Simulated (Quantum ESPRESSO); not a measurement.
# Collinear magnetic orders of Sm2SeO2 with Quantum ESPRESSO, part 2 of 2

A self-consistent run ends on one state, which hangs on the start. Several orders of Sm2SeO2 are started in Quantum ESPRESSO and their energies compared.

Quantum ESPRESSO 7.5; PBE with U = 3.6 eV on Sm f (atomic projectors); plane waves with SSSP 1.3 efficiency PBE potentials, no spin-orbit coupling.

So far, absolute magnetization (μB): step 2 (run 1, typed as ferro ++) 11.2.

## Step 3: Run 2 (antiferro +−)

File pw.in:

```
&CONTROL
  calculation = 'scf'
  prefix = 'pwscf'
  outdir = './tmp'
  pseudo_dir = './pseudo'
  disk_io = 'nowf'
  tprnfor = .true.
  tstress = .true.
/
&SYSTEM
  ibrav = 0
  celldm(1) = 8
  nat = 5
  ntyp = 4
  ecutwfc = 55
  ecutrho = 440
  nbnd = 34
  occupations = 'smearing'
  smearing = 'fd'
  degauss = 0.00999582
  nspin = 2
  starting_magnetization(1) = 0.3125
  starting_magnetization(2) = -0.3125
  starting_magnetization(3) = 0
  starting_magnetization(4) = 0
/
&ELECTRONS
  conv_thr = 1d-08
  electron_maxstep = 150
  mixing_beta = 0.3
/
ATOMIC_SPECIES
Sm1   150.3600 Sm.paw.z_16.atompaw.wentzcovitch.v1.2.upf
Sm2   150.3600 Sm.paw.z_16.atompaw.wentzcovitch.v1.2.upf
Se     78.9710 Se_pbe_v1.uspp.F.UPF
O      15.9990 O.pbe-n-kjpaw_psl.0.1.UPF
CELL_PARAMETERS alat
   0.9250209380043    0.0000000000000    0.0000000000000
  -0.4625104690022    0.8010916313396    0.0000000000000
   0.0000000000000    0.0000000000000    1.6327233716767
ATOMIC_POSITIONS crystal
Sm1     0.3333333333    0.6666666667    0.2900000000
Sm2     0.6666666667    0.3333333333    0.7100000000
Se      0.0000000000    0.0000000000    0.0000000000
O       0.3333333333    0.6666666667    0.6200000000
O       0.6666666667    0.3333333333    0.3800000000
K_POINTS automatic
6 6 6 0 0 0
HUBBARD {atomic}
U Sm1-4f 3.6000
U Sm2-4f 3.6000
```

Run with:

```sh
$ OMP_NUM_THREADS=1 mpirun -n 4 pw.x -nk 4 -in pw.in > pw.out
```

The log of the run:

```text
[banner, memory and clock lines left out]
Program PWSCF v.7.5 starts

     file Sm.paw.z_16.atompaw.wentzcovitch.v1.2.upf: wavefunction(s)  6S 0P 5D 0D 4F 0F renormalized
     file Sm.paw.z_16.atompaw.wentzcovitch.v1.2.upf: wavefunction(s)  6S 0P 5D 0D 4F 0F renormalized
     file O.pbe-n-kjpaw_psl.0.1.UPF: wavefunction(s)  2P renormalized
     Message from routine setup:
     using ibrav=0 with symmetry is DISCOURAGED, use correct ibrav instead

     bravais-lattice index     =            0
     lattice parameter (alat)  =       8.0000  a.u.
     unit-cell volume          =     619.4644 (a.u.)^3
     number of atoms/cell      =            5
     number of atomic types    =            4
     number of electrons       =        50.00
     number of Kohn-Sham states=           34
     kinetic-energy cutoff     =      55.0000  Ry
     charge density cutoff     =     440.0000  Ry
     scf convergence threshold =      1.0E-08
     mixing beta               =       0.3000
     number of iterations used =            8  plain     mixing
     Exchange-correlation= SLA  PW   PBX  PBC
                           (   1   4   3   4   0   0   0)
     Hubbard projectors: atomic
     Hubbard parameters of DFT+U (Dudarev formulation) in eV:
     U(Sm1-4f) =  3.6000
     U(Sm2-4f) =  3.6000

     Internal variables: lda_plus_u =T, lda_plus_u_kind = 0

     Internal variables: orbital_resolved =F, hub_pot_fix =F, apply_U = F

     celldm(1)=   8.000000  celldm(2)=   0.000000  celldm(3)=   0.000000
     celldm(4)=   0.000000  celldm(5)=   0.000000  celldm(6)=   0.000000

     crystal axes: (cart. coord. in units of alat)
               a(1) = (   0.925021   0.000000   0.000000 )
               a(2) = (  -0.462510   0.801092   0.000000 )
               a(3) = (   0.000000   0.000000   1.632723 )

     reciprocal axes: (cart. coord. in units 2 pi/alat)
               b(1) = (  1.081057  0.624148 -0.000000 )
               b(2) = (  0.000000  1.248297  0.000000 )
               b(3) = (  0.000000 -0.000000  0.612474 )

     PseudoPot. # 1 for Sm read from file:
     Sm.paw.z_16.atompaw.wentzcovitch.v1.2.upf
     Pseudo is Projector augmented-wave + core cor, Zval = 16.0

     PseudoPot. # 2 for Sm read from file:
     Sm.paw.z_16.atompaw.wentzcovitch.v1.2.upf
     Pseudo is Projector augmented-wave + core cor, Zval = 16.0

     PseudoPot. # 3 for Se read from file:
     Se_pbe_v1.uspp.F.UPF
     Pseudo is Ultrasoft + core correction, Zval =  6.0

     PseudoPot. # 4 for O  read from file:
     O.pbe-n-kjpaw_psl.0.1.UPF
     Pseudo is Projector augmented-wave + core cor, Zval =  6.0

     atomic species   valence    mass     pseudopotential
     Sm1              16.00   150.36000     Sm( 1.00)
     Sm2              16.00   150.36000     Sm( 1.00)
     Se                6.00    78.97100     Se( 1.00)
     O                 6.00    15.99900     O ( 1.00)

     Starting magnetic structure
     atomic species   magnetization
     Sm1             0.312
     Sm2            -0.312
     Se              0.000
     O               0.000

      6 Sym. Ops. (no inversion) found

   Cartesian axes

     site n.     atom                  positions (alat units)
         1        Sm1    tau(   1) = (  -0.0000000   0.5340611   0.4734898  )
         2        Sm2    tau(   2) = (   0.4625105   0.2670305   1.1592336  )
         3        Se     tau(   3) = (   0.0000000   0.0000000   0.0000000  )
         4        O      tau(   4) = (  -0.0000000   0.5340611   1.0122885  )
         5        O      tau(   5) = (   0.4625105   0.2670305   0.6204349  )

     number of k points=    34  Fermi-Dirac smearing, width (Ry)=  0.0100
                       cart. coord. in units 2pi/alat
        k(    1) = (   0.0000000   0.0000000   0.0000000), wk =   0.0046296
        k(    2) = (   0.0000000   0.0000000   0.1020789), wk =   0.0092593
        k(    3) = (   0.0000000   0.0000000   0.2041579), wk =   0.0092593
        k(    4) = (   0.0000000   0.0000000  -0.3062368), wk =   0.0046296
        k(    5) = (   0.0000000   0.2080494   0.0000000), wk =   0.0277778
        [... 29 further k-points ...]

     Dense  grid:    96561 G-vectors     FFT dimensions: (  50,  50,  90)

     Smooth grid:    34123 G-vectors     FFT dimensions: (  36,  36,  64)

     Generating pointlists ...
     new r_m :   0.2223 (alat units)  1.7780 (a.u.) for type    1
     new r_m :   0.2223 (alat units)  1.7780 (a.u.) for type    2
     new r_m :   0.2944 (alat units)  2.3553 (a.u.) for type    3
     new r_m :   0.2223 (alat units)  1.7780 (a.u.) for type    4

     Initial potential from superposition of free atoms

     starting charge      49.9887, renormalised to      50.0000

     STARTING HUBBARD OCCUPATIONS:

     =================== HUBBARD OCCUPATIONS ===================
     ------------------------ ATOM    1 ------------------------
     Tr[ns(  1)] (up, down, total) =   5.00000  0.00000  5.00000
     Atomic magnetic moment for atom   1 =   5.00000
     [... lines left out ...]
     ------------------------ ATOM    2 ------------------------
     Tr[ns(  2)] (up, down, total) =   0.00000  5.00000  5.00000
     Atomic magnetic moment for atom   2 =  -5.00000
     [... lines left out ...]
     Number of occupied Hubbard levels =   10.0000

     Atomic wfc used for Hubbard projectors are NOT orthogonalized

     Starting wfcs are   76 randomized atomic wfcs
     Checking if some PAW data can be deallocated...

     Self-consistent Calculation

     iteration #  1     ecut=    55.00 Ry     beta= 0.30
     Davidson diagonalization with overlap
     ethr =  1.00E-02,  avg # of iterations =  1.5

     =================== HUBBARD OCCUPATIONS ===================
     ------------------------ ATOM    1 ------------------------
     Tr[ns(  1)] (up, down, total) =   6.56334  0.05798  6.62132
     Atomic magnetic moment for atom   1 =   6.50536
     [... lines left out ...]
     ------------------------ ATOM    2 ------------------------
     Tr[ns(  2)] (up, down, total) =   0.05676  5.91407  5.97083
     Atomic magnetic moment for atom   2 =  -5.85730
     [... lines left out ...]
     Number of occupied Hubbard levels =   12.5921

     total energy              =   -1334.42927274 Ry
     estimated scf accuracy    <       4.02568926 Ry

     total magnetization       =     0.68 Bohr mag/cell
     absolute magnetization    =    12.75 Bohr mag/cell

     iteration #  2     ecut=    55.00 Ry     beta= 0.30
     Davidson diagonalization with overlap
     ethr =  8.05E-03,  avg # of iterations =  5.7

     total energy              =   -1333.85792196 Ry
     estimated scf accuracy    <      20.56557032 Ry

     total magnetization       =    -6.33 Bohr mag/cell
     absolute magnetization    =     8.69 Bohr mag/cell

     [... further iterations left out ...]

     iteration # 79     ecut=    55.00 Ry     beta= 0.30
     Davidson diagonalization with overlap
     ethr =  2.10E-11,  avg # of iterations =  4.1

     total energy              =   -1336.07366628 Ry
     estimated scf accuracy    <       0.00000001 Ry

     total magnetization       =    -0.04 Bohr mag/cell
     absolute magnetization    =    10.84 Bohr mag/cell

     iteration # 80     ecut=    55.00 Ry     beta= 0.30
     Davidson diagonalization with overlap
     ethr =  2.10E-11,  avg # of iterations =  1.7

     Magnetic moment per site  (integrated on atomic sphere of radius R)
     atom   1 (R=0.222)  charge= 11.6040  magn=  5.0437
     atom   2 (R=0.222)  charge= 11.6147  magn= -5.0713
     atom   3 (R=0.294)  charge=  5.1013  magn= -0.0158
     atom   4 (R=0.222)  charge=  6.0884  magn=  0.0619
     atom   5 (R=0.222)  charge=  6.0882  magn= -0.0452

     End of self-consistent calculation

     =================== HUBBARD OCCUPATIONS ===================
     ------------------------ ATOM    1 ------------------------
     Tr[ns(  1)] (up, down, total) =   5.31202  0.07380  5.38582
     Atomic magnetic moment for atom   1 =   5.23822
     [... lines left out ...]
     ------------------------ ATOM    2 ------------------------
     Tr[ns(  2)] (up, down, total) =   0.07186  5.33712  5.40898
     Atomic magnetic moment for atom   2 =  -5.26525
     [... lines left out ...]
     Number of occupied Hubbard levels =   10.7948

     [... lines left out ...]
     the Fermi energy is    10.3272 ev

!    total energy              =   -1336.07366629 Ry
     estimated scf accuracy    <          4.7E-09 Ry
     smearing contrib. (-TS)   =      -0.02990057 Ry
     internal energy E=F+TS    =   -1336.04376572 Ry

     The total energy is F=E-TS. E is the sum of the following terms:
     one-electron contribution =    -149.39947230 Ry
     hartree contribution      =     116.34805958 Ry
     xc contribution           =     -82.34529019 Ry
     ewald contribution        =    -303.76221731 Ry
     Hubbard energy            =       0.16372377 Ry
     one-center paw contrib.   =    -917.04856928 Ry

     total magnetization       =    -0.04 Bohr mag/cell
     absolute magnetization    =    10.84 Bohr mag/cell

     convergence has been achieved in  80 iterations

     Forces acting on atoms (cartesian axes, Ry/au):

     atom    1 type  1   force =     0.00000000    0.00000000   -0.00166777
     atom    2 type  2   force =     0.00000000   -0.00000000   -0.00032898
     atom    3 type  3   force =     0.00000000    0.00000000    0.00233840
     atom    4 type  4   force =     0.00000000    0.00000000    0.02666576
     atom    5 type  4   force =     0.00000000    0.00000000   -0.02700741

     Total force =     0.038063     Total SCF correction =     0.000106

     Computing stress (Cartesian axis) and pressure

          total   stress  (Ry/bohr**3)                   (kbar)     P=       67.25
   0.00037797   0.00000000   0.00000000           55.60        0.00        0.00
   0.00000000   0.00037797  -0.00000000            0.00       55.60       -0.00
   0.00000000   0.00000000   0.00061551            0.00        0.00       90.54
```

Wall time 9 min (4 MPI ranks of Arm Neoverse V2, shared host); peak memory 1.6 GiB.

Spin moment in the atom's sphere by atom:

| atom | spin moment in the atom's sphere (μB) |
| --- | --- |
| Sm1 | 5.04 |
| Sm2 | -5.07 |
| Se3 | -0.02 |
| O4 | 0.06 |
| O5 | -0.05 |

Numbers from this step:

| Quantity | Value |
| --- | --- |
| smearing term TS | 0.4068 eV |
| pressure | 6.725 GPa |
| magnetization | -0.035 μB |
| absolute magnetization | 10.84 μB |
| final state | antiferromagnetic |

Spin density in the ac plane at fractional y = 0.333, with atoms of Sm and O within 0.2 Å of it.

Values in e/Å³, 24 rows by 14 columns, each cell a mean:
```
 0.0  0.0  0.0  0.0  0.0  0.0  0.0  0.0  0.0  0.0  0.0  0.0  0.0  0.0
 0.0  0.0  0.0  0.0  0.0  0.0  0.0  0.0  0.0  0.0  0.0  0.0  0.0  0.0
 0.0  0.0  0.0  0.0  0.0  0.0  0.0  0.0  0.0  0.0  0.0  0.0  0.0  0.0
 0.0  0.0  0.0  0.0  0.0  0.0  0.0 -0.1 -0.1 -0.1 -0.1 -0.1  0.0  0.0
 0.0  0.0  0.0  0.0  0.0  0.0 -0.1 -0.4 -1.1 -1.4 -1.2 -0.6 -0.1  0.0
 0.0  0.0  0.0  0.0  0.0  0.0 -0.2 -1.3 -3.2 -4.5 -3.6 -1.7 -0.4  0.0
 0.0  0.0  0.0  0.0  0.0 -0.1 -0.5 -2.1 -4.9 -6.7 -5.4 -2.6 -0.7 -0.1
 0.0  0.0  0.0  0.0  0.0  0.0 -0.3 -1.7 -4.1 -5.8 -4.6 -2.2 -0.5 -0.1
 0.0  0.0  0.0  0.0  0.0  0.0 -0.1 -0.7 -1.8 -2.4 -2.0 -0.9 -0.2  0.0
 0.0  0.0  0.0  0.0  0.0  0.0  0.0 -0.1 -0.3 -0.4 -0.4 -0.2  0.0  0.0
 0.0  0.0  0.0  0.0  0.0  0.0  0.0  0.0  0.0  0.0  0.0  0.0  0.0  0.0
 0.0  0.0  0.0  0.0  0.0  0.0  0.0  0.0  0.0  0.0  0.0  0.0  0.0  0.0
 0.0  0.0  0.0  0.0  0.0  0.0  0.0  0.0  0.0  0.0  0.0  0.0  0.0  0.0
 0.0  0.0  0.0  0.0  0.0  0.0  0.0  0.0  0.0  0.0  0.0  0.0  0.0  0.0
 0.0  0.0  0.0  0.0  0.0  0.0  0.0  0.0 -0.1 -0.1 -0.1  0.0  0.0  0.0
 0.0  0.0  0.0  0.0  0.0  0.0  0.0  0.0 -0.1 -0.1 -0.1  0.0  0.0  0.0
 0.0  0.0  0.0  0.0  0.0  0.0  0.0  0.0  0.0  0.0  0.0  0.0  0.0  0.0
 0.0  0.0  0.0  0.0  0.0  0.0  0.0  0.0  0.0  0.0  0.0  0.0  0.0  0.0
 0.0  0.0  0.0  0.0  0.0  0.0  0.0  0.0  0.0  0.0  0.0  0.0  0.0  0.0
 0.0  0.0  0.0  0.0  0.0  0.0  0.0  0.0  0.0  0.0  0.0  0.0  0.0  0.0
 0.0  0.0  0.0  0.0  0.0  0.0  0.0  0.0  0.0  0.0  0.0  0.0  0.0  0.0
 0.0  0.0  0.0  0.0  0.0  0.0  0.0  0.0  0.0  0.0  0.0  0.0  0.0  0.0
 0.0  0.0  0.0  0.0  0.0  0.0  0.0  0.0  0.0  0.0  0.0  0.0  0.0  0.0
 0.0  0.0  0.0  0.0  0.0  0.0  0.0  0.0  0.0  0.0  0.0  0.0  0.0  0.0
```
Columns run along a (3.9 Å), rows up along c (6.9 Å). Atoms in or near the plane, at fractional coordinates: Sm at (0.67, 0.71), O at (0.67, 0.38).

Valence density in the ac plane at fractional y = 0.333, with atoms of Sm and O within 0.2 Å of it. It is the smooth field of the valence electrons, not physical close to the nuclei.

Ten even steps from '_' (0.0 e/Å³) to '@' (9.0 e/Å³), each cell a mean:
```
____________________________
____________________________
____________________________
__________________....______
______________..------::____
____________..--**##**--..__
____________..==%%@@%%++::__
____________..==##@@##==..__
______________::==++==::..__
________________......______
____________________________
____________________________
________________..::..______
______________..--++==::____
______________::++****--____
______________..==**++::____
________________..::::..____
____________________________
____________________________
____________________________
____________________________
____________________________
____________________________
____________________________
```
Columns run along a (3.9 Å), rows up along c (6.9 Å). Atoms in or near the plane, at fractional coordinates: Sm at (0.67, 0.71), O at (0.67, 0.38).

## Step 4: Start 3: no spin polarisation

File pw.in:

```
&CONTROL
  calculation = 'scf'
  prefix = 'pwscf'
  outdir = './tmp'
  pseudo_dir = './pseudo'
  disk_io = 'nowf'
  tprnfor = .true.
  tstress = .true.
/
&SYSTEM
  ibrav = 0
  celldm(1) = 8
  nat = 5
  ntyp = 3
  ecutwfc = 55
  ecutrho = 440
  nbnd = 34
  occupations = 'smearing'
  smearing = 'fd'
  degauss = 0.00999582
/
&ELECTRONS
  conv_thr = 1d-08
  electron_maxstep = 150
  mixing_beta = 0.3
/
ATOMIC_SPECIES
Sm    150.3600 Sm.paw.z_16.atompaw.wentzcovitch.v1.2.upf
Se     78.9710 Se_pbe_v1.uspp.F.UPF
O      15.9990 O.pbe-n-kjpaw_psl.0.1.UPF
CELL_PARAMETERS alat
   0.9250209380043    0.0000000000000    0.0000000000000
  -0.4625104690022    0.8010916313396    0.0000000000000
   0.0000000000000    0.0000000000000    1.6327233716767
ATOMIC_POSITIONS crystal
Sm      0.3333333333    0.6666666667    0.2900000000
Sm      0.6666666667    0.3333333333    0.7100000000
Se      0.0000000000    0.0000000000    0.0000000000
O       0.3333333333    0.6666666667    0.6200000000
O       0.6666666667    0.3333333333    0.3800000000
K_POINTS automatic
6 6 6 0 0 0
HUBBARD {atomic}
U Sm-4f 3.6000
```

The log of the run:

```text
     [... lines left out ...]
Program PWSCF v.7.5 starts
     [... lines left out ...]
     number of atoms/cell      =            5
     [... lines left out ...]
     number of electrons       =        50.00
     number of Kohn-Sham states=           34
     kinetic-energy cutoff     =      55.0000  Ry
     charge density cutoff     =     440.0000  Ry
     scf convergence threshold =      1.0E-08
     [... lines left out ...]
     12 Sym. Ops., with inversion, found
     [... lines left out ...]
     number of k points=    34  Fermi-Dirac smearing, width (Ry)=  0.0100
     [... lines left out ...]
     iteration # 40     ecut=    55.00 Ry     beta= 0.30
     [... lines left out ...]
     Tr[ns(  1)] =   5.39218
     [... lines left out ...]
     Tr[ns(  2)] =   5.39218
     [... lines left out ...]
     the Fermi energy is    11.3842 ev
!    total energy              =   -1334.93074598 Ry
     estimated scf accuracy    <          9.4E-09 Ry
     smearing contrib. (-TS)   =      -0.12882197 Ry
     [... lines left out ...]
     convergence has been achieved in  40 iterations
     [... lines left out ...]
     Total force =     0.033573     Total SCF correction =     0.000085
     [... lines left out ...]
          total   stress  (Ry/bohr**3)                   (kbar)     P=       11.07
     [... lines left out ...]
```

The job ended after 2.2 min (4 MPI ranks; peak memory 1.4 GiB).

Read from the output:

| Quantity | Value |
| --- | --- |
| smearing term TS | 1.753 eV |
| pressure | 1.107 GPa |
| final state | non-magnetic (no spin polarisation) |

## Step 5: The states side by side

An order is kept where moments of 0.15 μB or more survive with the typed signs; meshes match where a doubled cell samples the same k points as the first cell.

Orders:

| start | final state | typed order kept | energy over the lowest (meV a seeded atom) | largest site moment (μB) | net moment (μB a cell of the first run) | mesh matched | CPU time (s) |
| --- | --- | --- | --- | --- | --- | --- | --- |
| ferro ++ | ferromagnetic | yes | 0 | 5.071 | 10.07 | yes | 812.4 |
| antiferro +- | antiferromagnetic | yes | 59.46 | 5.071 | 0.03517 | yes | 2161 |
| no spin polarisation | non-magnetic | - | 7835 | 0 | 0 | yes | 535.6 |

## Step 6: Fillings of the first corrected shells

| start | type | spin | occupation numbers |
| --- | --- | --- | --- |
| ferro ++ | Sm | up | 0.037 0.777 0.777 0.794 0.988 0.988 0.995 |
| ferro ++ | Sm | down | 0.008 0.008 0.008 0.008 0.010 0.010 0.021 |
| ferro ++ | Sm | up | 0.037 0.777 0.777 0.794 0.988 0.988 0.995 |
| ferro ++ | Sm | down | 0.008 0.008 0.008 0.008 0.010 0.010 0.021 |
| antiferro +- | Sm1 | up | 0.041 0.644 0.644 0.993 0.995 0.995 0.999 |
| antiferro +- | Sm1 | down | 0.007 0.007 0.007 0.008 0.010 0.010 0.022 |
| antiferro +- | Sm2 | up | 0.007 0.007 0.007 0.008 0.010 0.010 0.022 |
| antiferro +- | Sm2 | down | 0.037 0.762 0.762 0.791 0.994 0.994 0.997 |

## Step 7: Results

```
moments, largest by run                         : 5.07, 5.07, 0 μB
spread of the energies of the runs with moments : 59.5 meV a seeded atom
```

**Reading.** Under a U these runs seem to end in unlike orbital states: the fillings of their corrected shells differ, or their energies lie too far apart for exchange alone. The differences are then no exchange energies, and the ranking says little of the magnetic order. Seeding all runs from one set of occupation matrices is the usual remedy. Open 4f shells have many stationary orbital fillings, so the state need not be the lowest, and spin-only moments miss the orbital part. Energies are free energies at an electronic temperature of 1580 K, which lowers moments and differences where the moments are itinerant. Degenerate orbitals of a corrected shell are partly filled. Whether a state of lower symmetry lies under this one was not tested; under a U it often does.

[Logs and program files are shortened in this print: banners, set-up blocks, solver, clock and traceback lines can be left out without a mark of their own.]

[Logs are printed without paths, hosts, clocks, repeated set-up lines and the standing remarks that a program may print on its own settings, such as how far it seeks lower states.]

[Hosts, paths, dates, database ids (printed as entryN), source tags and the programs' standing remarks are cut or masked in the printed files.]

[Where a cell is said to come from a database of computed structures, the database is the Materials Project.]
